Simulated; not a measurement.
## Charge state −1 of H_i (bond centre, by O) in SnO2 (P4_2/mnm)

Wanted: the geometry of H_i (bond centre, by O) at charge −1 in SnO2 (P4_2/mnm), and the states that it brings. We take a cell of 72 host atoms with 1 H put in.

Calculated with an electronic-structure code; plane-wave PAW DFT, PBEsol; relaxation and single points of a defect supercell at fixed charge in a uniform background.

## Step 1: The starting structure

The cell holds 73 atoms: 24 Sn, 48 O and 1 H. Its edges and angles: a = 9.537 Å, b = 9.538 Å, c = 9.634 Å, α = 90.0°, β = 90.0°, γ = 90.0°. It derives from SnO2 (space group P4_2/mnm). Nearest the centre at fractional (0.448, 0.545, 0.583): H73 at 0.00 Å, Sn68 at 1.04 Å, O28 at 1.04 Å, O47 at 2.12 Å, O18 at 2.27 Å, O69 at 2.35 Å, Sn62 at 2.50 Å, O34 at 2.50 Å. The cell carries charge −1.

Structure file:

```xyz
73
Lattice="9.5366 0.0000 0.0000 0.0000 9.5379 0.0000 0.0000 0.0000 9.6341" Properties=species:S:1:pos:R:3 pbc="T T T"
Sn    2.3841    2.3845    1.6057
Sn    0.0000    0.0000    0.0000
O     1.4603    1.4609    0.0000
O     3.8444    0.9235    1.6057
O     0.9239    3.8454    1.6057
O     3.3080    3.3080    0.0000
Sn    2.3841    2.3845    4.8171
Sn    0.0000    0.0000    3.2114
O     1.4603    1.4609    3.2114
O     3.8444    0.9235    4.8171
O     0.9239    3.8454    4.8171
O     3.3080    3.3080    3.2114
Sn    2.3841    2.3845    8.0284
Sn    0.0000    0.0000    6.4228
O     1.4603    1.4609    6.4228
O     3.8444    0.9235    8.0284
O     0.9239    3.8454    8.0284
O     3.3080    3.3080    6.4228
Sn    2.3841    7.1534    1.6057
Sn    0.0000    4.7689    0.0000
O     1.4603    6.2299    0.0000
O     3.8444    5.6925    1.6057
O     0.9239    8.6143    1.6057
O     3.3080    8.0770    0.0000
Sn    2.3841    7.1534    4.8171
Sn    0.0000    4.7689    3.2114
O     1.4603    6.2299    3.2114
O     3.8444    5.6925    4.8171
O     0.9239    8.6143    4.8171
O     3.3080    8.0770    3.2114
Sn    2.3841    7.1534    8.0284
Sn    0.0000    4.7689    6.4228
O     1.4603    6.2299    6.4228
O     3.8444    5.6925    8.0284
O     0.9239    8.6143    8.0284
O     3.3080    8.0770    6.4228
Sn    7.1524    2.3845    1.6057
Sn    4.7683    0.0000    0.0000
O     6.2286    1.4609    0.0000
O     8.6127    0.9235    1.6057
O     5.6921    3.8454    1.6057
O     8.0763    3.3080    0.0000
Sn    7.1524    2.3845    4.8171
Sn    4.7683    0.0000    3.2114
O     6.2286    1.4609    3.2114
O     8.6127    0.9235    4.8171
O     5.6921    3.8454    4.8171
O     8.0763    3.3080    3.2114
Sn    7.1524    2.3845    8.0284
Sn    4.7683    0.0000    6.4228
O     6.2286    1.4609    6.4228
O     8.6127    0.9235    8.0284
O     5.6921    3.8454    8.0284
O     8.0763    3.3080    6.4228
Sn    7.1524    7.1534    1.6057
Sn    4.7683    4.7689    0.0000
O     6.2286    6.2299    0.0000
O     8.6127    5.6925    1.6057
O     5.6921    8.6143    1.6057
O     8.0763    8.0770    0.0000
Sn    7.1524    7.1534    4.8171
Sn    4.7683    4.7689    3.2114
O     6.2286    6.2299    3.2114
O     8.6127    5.6925    4.8171
O     5.6921    8.6143    4.8171
O     8.0763    8.0770    3.2114
Sn    7.1524    7.1534    8.0284
Sn    4.7683    4.7689    6.4228
O     6.2286    6.2299    6.4228
O     8.6127    5.6925    8.0284
O     5.6921    8.6143    8.0284
O     8.0763    8.0770    6.4228
H     4.2720    5.1957    5.6199
```

The host's dielectric constants go in as inputs: (4.60, 4.60, 4.91) for the electrons alone, (13.48, 13.48, 10.41) with the ions, from a response run on this crystal (DFPT, PBEsol) at that run's own cell.

The cell's shortest repeat is 9.5 Å.

## Step 2: Relaxing the atoms, PBEsol

Each atom starts 0.05 Å or so off its site in a random direction. Forces are taken at one point at (¼, ¼, ¼). The cell holds 1 electron more than the neutral one, with a uniform background that keeps it neutral on the whole.

Contents of qm1.relax/input.yaml:

```yaml
crystal:
  lattice:
    - [4.76829321, 0.0, 0.0]
    - [0.0, 4.76893569, 0.0]
    - [0.0, 0.0, 3.21137958]
  atoms:
    - { symbol: Sn, position: [0.5, 0.5, 0.5] }
    - { symbol: Sn, position: [0.0, 0.0, 0.0] }
    - { symbol: O, position: [0.3062512, 0.30634092, 0.0] }
    - { symbol: O, position: [0.8062512, 0.19365908, 0.5] }
    - { symbol: O, position: [0.1937488, 0.80634092, 0.5] }
    - { symbol: O, position: [0.6937488, 0.69365908, 0.0] }
  supercell: [2, 2, 3]
  defects:
    - { interstitial: { symbol: H, position: [0.447964, 0.54474, 0.583333] } }
total_charge: -1
basis:
  ecutwfc: 420
  xc_grid: 2
hamiltonian:
  xc: pbesol
  pseudopotentials: { kind: paw, paw: { folder: soft_1 }, xc_functional: pbe }
kpoints:
  mp_grid: { grid: [1, 1, 1], shift: [0.25, 0.25, 0.25] }
scf:
  occupations: { method: fixed }
  max_iter: 80
output:
  forces: true
  charged_corrections: { epsilon: [4.6, 4.6, 4.91], static_epsilon: [13.48, 13.48, 10.41] }
relax:
  f_tol: 0.02
  max_steps: 80
  random_displacement: { amplitude: 0.05, seed: 6057 }
checkpoint:
  write: "../qm1.relax.run"
  compress: false
  write_wavefunctions: true
  write_every: 100000
```

The run is started by

```sh
> dft run input.yaml --threads 4 --pin off --max-ram 15073MiB --backend cpu --events-out ev --progress --plain --runs-dir out
```

Numbers of over 12 decimals in the logs are rounded to 6 here.

Output:

```text
[... repeated set-up lines and file paths are left out, and long positions are rounded to six places ...]
Engine: dft, aarch64-unknown-linux-gnu
Pseudopotentials: kind: paw
Pseudopotential: Sn, paw, valence charge 14, recommended cutoff 420 eV (normal), soft_1/Sn.paw
Pseudopotential: O, paw, valence charge 6, recommended cutoff 420 eV (normal), soft_1/O.paw
Pseudopotential: H, paw, valence charge 1, recommended cutoff 420 eV (normal), soft_1/H.paw
Functional definition: PBEsol
  exchange = pbesol_x
  correlation = pbesol_c
Crystal: 73 atoms, lattice volume = 876.309 Å³
Basis set: ecut = 420 eV, 17113 PW (Γ), exchange–correlation on 128×128×144 points (8 copies of the dense FFT grid, shifted against one another)
Bands: 386, of which v1, the nominal top of the filled ones, is band 313 counted from 1 (312 counted from 0)
Symmetry: 1 space group operations
k-points: 1
Non-local potential: Sn, projectors of the file, l = 0: 2, l = 1: 2, l = 2: 2, l = 3: 1
Non-local potential: O, projectors of the file, l = 0: 2, l = 1: 2, l = 2: 1
Non-local potential: H, projectors of the file, l = 0: 2, l = 1: 1
PAW form: soft (Blöchl's): semilocal exchange-correlation on the pseudo side does not see the compensation charge
PAW frozen core: Sn, regenerated for the run's functional, and the local potential with it (the file was generated under x = pbe(κ = 0.804, μ = 0.219515), c = pbe(β = 0.066725))
PAW frozen core: O, regenerated for the run's functional, and the local potential with it (the file was generated under x = pbe(κ = 0.804, μ = 0.219515), c = pbe(β = 0.066725))
PAW one-centre angular grid: Sn, 590 points (default); XC on 64 Gauss nodes
PAW one-centre angular grid: O, 110 points (default); XC on 64 Gauss nodes
PAW one-centre angular grid: H, 110 points (default); XC on 64 Gauss nodes
Initial density: superposition of atomic densities (chi_scale 0.1, normalization cell, long waves kept (reshape's long-wave potential 0.08 eV rms))
Initial wavefunctions: pseudopotential atomic-orbital guess
Functional: x = pbesol(κ = 0.804, μ = 0.123457), c = pbesol(β = 0.046)
SCF iter   1: F=—  HF=-169717.748042 eV  |F-HF|=—  |Δ(HF+E_count)|=         —  Δρ=6.77e-2  dr2=2.96e1  ethr=3.10e-3  ⟨swp⟩=5.0  Hψ=1467  notcnv=0  defer=69
preconditioner: auto → Resta (q_TF=auto, 2.580 Å⁻¹)  ε∞=3.5  [insulator: Δε(μ)=1.031 eV  Ē_g=19.889 eV  n_scr=250 (ndim 8)  ℏωp=31.4 eV  f_vac=0.000  ε∞_Penn≈3.5]
SCF iter   2: F=—  HF=-169712.289965 eV  |F-HF|=—  |Δ(HF+E_count)|=    5.46e0  Δρ=3.43e-2  dr2=5.38e0  ethr=3.10e-3  ⟨swp⟩=2.0  Hψ=568  notcnv=0  defer=69
SCF iter   3: F=—  HF=-169711.623260 eV  |F-HF|=—  |Δ(HF+E_count)|=   6.67e-1  Δρ=1.02e-2  dr2=8.75e-1  ethr=8.60e-4  ⟨swp⟩=3.0  Hψ=635  notcnv=0  defer=70
SCF iter   4: F=—  HF=-169711.542192 eV  |F-HF|=—  |Δ(HF+E_count)|=   8.11e-2  Δρ=2.81e-3  dr2=5.77e-2  ethr=1.40e-4  ⟨swp⟩=3.0  Hψ=634  notcnv=0  defer=71
SCF iter   5: F=—  HF=-169711.555654 eV  |F-HF|=—  |Δ(HF+E_count)|=   1.35e-2  Δρ=1.45e-3  dr2=1.69e-2  ethr=9.22e-6  ⟨swp⟩=3.0  Hψ=780  notcnv=0  defer=71
SCF iter   6: F=—  HF=-169711.556754 eV  |F-HF|=—  |Δ(HF+E_count)|=   1.10e-3  Δρ=4.68e-4  dr2=1.54e-3  ethr=2.69e-6  ⟨swp⟩=3.0  Hψ=779  notcnv=0  defer=71
SCF iter   7: F=—  HF=-169711.558824 eV  |F-HF|=—  |Δ(HF+E_count)|=   2.07e-3  Δρ=2.12e-4  dr2=3.30e-4  ethr=2.46e-7  ⟨swp⟩=2.0  Hψ=576  notcnv=0  defer=71
SCF iter   8: F=—  HF=-169711.558812 eV  |F-HF|=—  |Δ(HF+E_count)|=   1.21e-5  Δρ=6.00e-5  dr2=2.74e-5  ethr=5.27e-8  ⟨swp⟩=2.0  Hψ=534  notcnv=0  defer=71
SCF iter   9: F=-169711.558821 eV  HF=-169711.558821 eV  |F-HF|=4.80e-7  |Δ(HF+E_count)|=   8.57e-6  Δρ=1.90e-5  dr2=3.02e-6  ethr=1.60e-9  ⟨swp⟩=5.0  Hψ=1330  notcnv=0
SCF 1 converged in 9 iterations: F = -169711.558821 eV  dr2 = 3.02e-6
  greatest PAW one-centre occupation: 0.997 electrons in one spin orbital (limit 2), on the Sn atom at site 60 (counted from 0), in its partial waves of l = 2
relax step   1: F+E_penalty+E_count = -169711.55882120 eV  Δ(F+E_penalty+E_count) = +0.000e0 eV  max|allowed force component| = 2.607e1 eV/Å  Δτ_max = 0.0000 Å  (9 SCF iters, dr2 threshold 1.00e-5 eV, accepted)
[... the SCF cycles and remarks between the steps are left out from here to the last step ...]
relax step   2: F+E_penalty+E_count = -169718.98776594 eV  Δ(F+E_penalty+E_count) = -7.429e0 eV  max|allowed force component| = 8.007e0 eV/Å  Δτ_max = 0.1952 Å  (7 SCF iters, dr2 threshold 1.00e-4 eV, accepted)
relax step   3: F+E_penalty+E_count = -169720.98207083 eV  Δ(F+E_penalty+E_count) = -1.994e0 eV  max|allowed force component| = 1.894e0 eV/Å  Δτ_max = 0.1905 Å  (6 SCF iters, dr2 threshold 1.00e-4 eV, accepted)
relax step   4: F+E_penalty+E_count = -169721.34224836 eV  Δ(F+E_penalty+E_count) = -3.602e-1 eV  max|allowed force component| = 2.969e0 eV/Å  Δτ_max = 0.1270 Å  (6 SCF iters, dr2 threshold 1.00e-4 eV, accepted)
relax step   5: F+E_penalty+E_count = -169721.63464936 eV  Δ(F+E_penalty+E_count) = -2.924e-1 eV  max|allowed force component| = 9.057e-1 eV/Å  Δτ_max = 0.2000 Å  (5 SCF iters, dr2 threshold 1.00e-4 eV, accepted)
relax step   6: F+E_penalty+E_count = -169721.84512176 eV  Δ(F+E_penalty+E_count) = -2.105e-1 eV  max|allowed force component| = 1.022e0 eV/Å  Δτ_max = 0.2000 Å  (5 SCF iters, dr2 threshold 7.63e-5 eV, accepted)
relax step   7: F+E_penalty+E_count = -169722.07217042 eV  Δ(F+E_penalty+E_count) = -2.270e-1 eV  max|allowed force component| = 1.876e0 eV/Å  Δτ_max = 0.1972 Å  (6 SCF iters, dr2 threshold 9.73e-5 eV, accepted)
relax step   8: F+E_penalty+E_count = -169722.29775352 eV  Δ(F+E_penalty+E_count) = -2.256e-1 eV  max|allowed force component| = 2.334e0 eV/Å  Δτ_max = 0.2000 Å  (6 SCF iters, dr2 threshold 1.00e-4 eV, accepted)
relax step   9: F+E_penalty+E_count = -169722.66688121 eV  Δ(F+E_penalty+E_count) = -3.691e-1 eV  max|allowed force component| = 1.669e0 eV/Å  Δτ_max = 0.2000 Å  (6 SCF iters, dr2 threshold 1.00e-4 eV, accepted)
relax step  10: F+E_penalty+E_count = -169722.94027376 eV  Δ(F+E_penalty+E_count) = -2.734e-1 eV  max|allowed force component| = 8.660e-1 eV/Å  Δτ_max = 0.2000 Å  (6 SCF iters, dr2 threshold 1.00e-4 eV, accepted)
relax step  11: F+E_penalty+E_count = -169723.05028553 eV  Δ(F+E_penalty+E_count) = -1.100e-1 eV  max|allowed force component| = 4.013e-1 eV/Å  Δτ_max = 0.2000 Å  (5 SCF iters, dr2 threshold 1.00e-4 eV, accepted)
relax step  12: F+E_penalty+E_count = -169723.08361504 eV  Δ(F+E_penalty+E_count) = -3.333e-2 eV  max|allowed force component| = 1.838e-1 eV/Å  Δτ_max = 0.1875 Å  (6 SCF iters, dr2 threshold 3.46e-5 eV, accepted)
relax step  13: F+E_penalty+E_count = -169723.09097876 eV  Δ(F+E_penalty+E_count) = -7.364e-3 eV  max|allowed force component| = 7.153e-2 eV/Å  Δτ_max = 0.0749 Å  (6 SCF iters, dr2 threshold 7.08e-6 eV, accepted)
relax step  14: F+E_penalty+E_count = -169723.09195125 eV  Δ(F+E_penalty+E_count) = -9.725e-4 eV  max|allowed force component| = 4.599e-2 eV/Å  Δτ_max = 0.0101 Å  (6 SCF iters, dr2 threshold 7.75e-7 eV, accepted)
SCF iter   1: F=—  HF=-169723.091439 eV  |F-HF|=—  |Δ(HF+E_count)|=         —  Δρ=3.02e-4  dr2=3.07e-4  ethr=5.73e-7  ⟨swp⟩=4.0  Hψ=860  notcnv=0  defer=71
SCF iter   2: F=—  HF=-169723.091367 eV  |F-HF|=—  |Δ(HF+E_count)|=   7.24e-5  Δρ=1.46e-4  dr2=8.09e-5  ethr=4.91e-8  ⟨swp⟩=2.0  Hψ=698  notcnv=0  defer=69
SCF iter   3: F=—  HF=-169723.092412 eV  |F-HF|=—  |Δ(HF+E_count)|=   1.05e-3  Δρ=5.80e-5  dr2=2.33e-5  ethr=1.29e-8  ⟨swp⟩=2.0  Hψ=630  notcnv=0  defer=69
SCF iter   4: F=—  HF=-169723.092409 eV  |F-HF|=—  |Δ(HF+E_count)|=   3.71e-6  Δρ=1.55e-5  dr2=2.38e-6  ethr=3.72e-9  ⟨swp⟩=2.0  Hψ=504  notcnv=0  defer=69
SCF iter   5: F=—  HF=-169723.092408 eV  |F-HF|=—  |Δ(HF+E_count)|=   1.74e-7  Δρ=5.61e-6  dr2=2.68e-7  ethr=3.80e-10  ⟨swp⟩=2.0  Hψ=630  notcnv=0  defer=69
SCF iter   6: F=-169723.092408 eV  HF=-169723.092408 eV  |F-HF|=8.76e-9  |Δ(HF+E_count)|=   1.39e-8  Δρ=2.57e-6  dr2=4.90e-8  ethr=1.60e-11  ⟨swp⟩=5.0  Hψ=1282  notcnv=0
SCF 15 converged in 6 iterations: F = -169723.092408 eV  dr2 = 4.90e-8
relax step  15: F+E_penalty+E_count = -169723.09240845 eV  Δ(F+E_penalty+E_count) = -4.572e-4 eV  max|allowed force component| = 8.241e-3 eV/Å  Δτ_max = 0.0093 Å  (6 SCF iters, accepted)
NSCF: frozen V_eff on 1 k-points
the band table was solved once a step of the walk had ended and its energy, with any forces and stress, was formed, with the checks that follow a solve (1672 applications of the Hamiltonian). They found nothing against the state; [...]
SCF converged after 6 iterations
Free energy (F): -169723.092408 eV
Harris-Foulkes:  -169723.092408 eV  (|F-HF|=8.76e-9)
Internal energy: -169723.092408 eV  (E = F + TS)
E sigma→0 (E₀):  -169723.092408 eV
Fermi energy:    11.199111 eV
--- Per-component energies (eV) ---
  E_band       = -1558.868405
  E_kinetic    = 12227.587208
  E_local      = -38346.175293  (includes V_loc(G=0)·N_el)
  E_nonlocal   = 6076.994542
  E_hartree    = 17385.243643
  E_xc         = -6391.507998
  E_vxc        = -6300.731274  (∫ρ·V_xc dr)
  E_paw        = -110746.112912  (= ΣΔE_a)
  E_vpaw       = -9987.078594  (= ΣTr[D̂ρ^β])
  E_aug_tail   = 0.045718  (compensation charges beyond the density's cutoff)
  E_ewald      = -49937.697286
  E_core_change = 8.529969  (= ΣΔE_core)
  E_smearing   = -0.000000  (= −TS)
  E_closure    = -0.000000  (closes the sum)
  E_deformation_potential = -17.554734  (in the stress; not in F)
  Σ components = -169723.092408   (vs F -169723.092408, Δ=0.00e0)
--- Forces (eV/Å), atoms counted from 1 ---
  atom   1  Sn    -0.00139603     0.00027164    -0.00044326
  atom   2  Sn     0.00232748    -0.00138408     0.00028939
  [... 15 atoms left out ...]
  atom  18  O      0.00300914     0.00012138    -0.00025567
  [... 6 atoms left out ...]
  atom  25  Sn     0.00032110     0.00240811    -0.00343912
  [... 2 atoms left out ...]
  atom  28  O      0.00824078    -0.00162386     0.00600986
  [... 4 atoms left out ...]
  atom  33  O      0.00199860     0.00182137     0.00121242
  atom  34  O     -0.00333907     0.00230773     0.00198641
  [... 12 atoms left out ...]
  atom  47  O     -0.00655132     0.00190108    -0.00094448
  [... 14 atoms left out ...]
  atom  62  Sn     0.00550065    -0.00181776    -0.00644141
  [... 5 atoms left out ...]
  atom  68  Sn    -0.00145309     0.00085788     0.00230595
  atom  69  O      0.00087562     0.00255481    -0.00232223
  [... 3 atoms left out ...]
  atom  73  H     -0.00792758    -0.00688007    -0.00373644
  max |Σ_I F_I| component: 3.16e-5 eV/Å
--- Charged-cell corrections in eV (Makov–Payne, q = -1.000 e, ε = [13.480, 13.480, 10.410]) ---
  F (periodic)     = -169723.092408  (uncorrected; the corrections below are reported, never added to it)
  E_corr1          = +0.171457  (monopole, q²α_M/2ε̄L, of the cell on which ε is isotropic)
  F Makov-Payne    = -169722.920952  (F + E_corr1; no measured alignment; for a localised charge, not one spread in a band: unchecked)
  no potential alignment in this run, which stands beside a crystal: run the host's input off dft write-host-input, and read the two finished runs by dft place-levels (neither reads a slab, a wire or a sheet, whose cell leaves a vacuum)
--- Band table (eV) ---
  k-point 0: bands = ["-11.9200", "-11.7736", "-11.6623", "-11.6452", [... 378 left out ...] "19.9184", "19.9390", "19.9788", "20.0150"]
--- Relaxed structure (15 steps of the walk, 15 accepted, 0 SCFs on fresh bases) ---
  F+E_penalty+E_count = -169723.09240845 eV   max|allowed force component| = 8.241e-3 eV/Å
  atoms:
    - { symbol: Sn, position: [0.251884, 0.250021, 0.167181] }
    - { symbol: Sn, position: [0.004031, -0.002456, 0.000778] }
    [... 15 atoms left out ...]
    - { symbol: O, position: [0.352036, 0.343991, 0.666281] }
    [... 6 atoms left out ...]
    - { symbol: Sn, position: [0.244906, 0.765102, 0.500813] }
    [... 2 atoms left out ...]
    - { symbol: O, position: [0.379338, 0.579992, 0.500823] }
    [... 4 atoms left out ...]
    - { symbol: O, position: [0.152870, 0.658588, 0.665236] }
    - { symbol: O, position: [0.403345, 0.594070, 0.832201] }
    [... 12 atoms left out ...]
    - { symbol: O, position: [0.600581, 0.407279, 0.500778] }
    [... 14 atoms left out ...]
    - { symbol: Sn, position: [0.507480, 0.493419, 0.328536] }
    [... 5 atoms left out ...]
    - { symbol: Sn, position: [0.507542, 0.493291, 0.673050] }
    - { symbol: O, position: [0.648547, 0.654956, 0.665139] }
    [... 3 atoms left out ...]
    - { symbol: H, position: [0.296172, 0.514761, 0.500767] }
```

The job ended after 3.4 min (4 threads of Arm Neoverse V2, shared host; peak memory 2.1 GiB; 13 min of CPU time).

The steps of the relaxation:

| step | energy less that of the first step (eV) | largest force component (eV/Å) |
| --- | --- | --- |
| 1 | 0.0000 | 26.0745 |
| 2 | -7.4289 | 8.0070 |
| 3 | -9.4232 | 1.8939 |
| 4 | -9.7834 | 2.9688 |
| 5 | -10.0758 | 0.9057 |
| 6 | -10.2863 | 1.0223 |
| 7 | -10.5133 | 1.8763 |
| 8 | -10.7389 | 2.3341 |
| 9 | -11.1081 | 1.6687 |
| 10 | -11.3815 | 0.8660 |
| 11 | -11.4915 | 0.4013 |
| 12 | -11.5248 | 0.1838 |
| 13 | -11.5322 | 0.0715 |
| 14 | -11.5331 | 0.0460 |
| 15 | -11.5336 | 0.0082 |

The atoms that moved most (Å, from the sites as typed, ahead of the random displacement, the mean shift of all atoms taken out):

| atom | dx | dy | dz | length |
| --- | --- | --- | --- | --- |
| H73 | -1.448 | -0.284 | -0.792 | 1.674 |
| O28 | -0.227 | -0.159 | 0.011 | 0.277 |
| O11 | 0.182 | 0.114 | 0.011 | 0.215 |
| Sn25 | -0.049 | 0.146 | 0.011 | 0.154 |
| Sn68 | 0.072 | -0.062 | 0.065 | 0.115 |
| Sn62 | 0.071 | -0.061 | -0.043 | 0.103 |
| O29 | -0.007 | 0.088 | 0.011 | 0.089 |
| O53 | 0.062 | 0.001 | 0.050 | 0.080 |

The largest force component ends at 0.0082 eV/Å, within the tolerance of 0.02 eV/Å. The energy fell by 11.53 eV, counted from the randomly displaced start.

Neighbours of H73 at the end:

| atom | distance (Å) |
| --- | --- |
| O28 | 1.008 |
| O11 | 1.965 |
| O12 | 2.337 |
| O18 | 2.341 |
| Sn25 | 2.437 |
| O33 | 2.502 |
| O27 | 2.504 |
| Sn62 | 2.618 |
| Sn68 | 2.619 |
| Sn7 | 2.632 |

[end of part 1 of 2]

[Logs are printed without paths, hosts, clocks, repeated set-up lines and the standing remarks that a program may print on its own settings, such as how far it seeks lower states.]

[Hosts, paths, dates, database ids (printed as entryN), source tags and the programs' standing remarks are cut or masked in the printed files.]

[A defect's name tells the site on which it was built; relaxed atoms can leave that site.]

[For some hosts the program warned that the k-mesh of the response run may be too coarse for force constants and the static dielectric constant; such warnings are not shown here.]
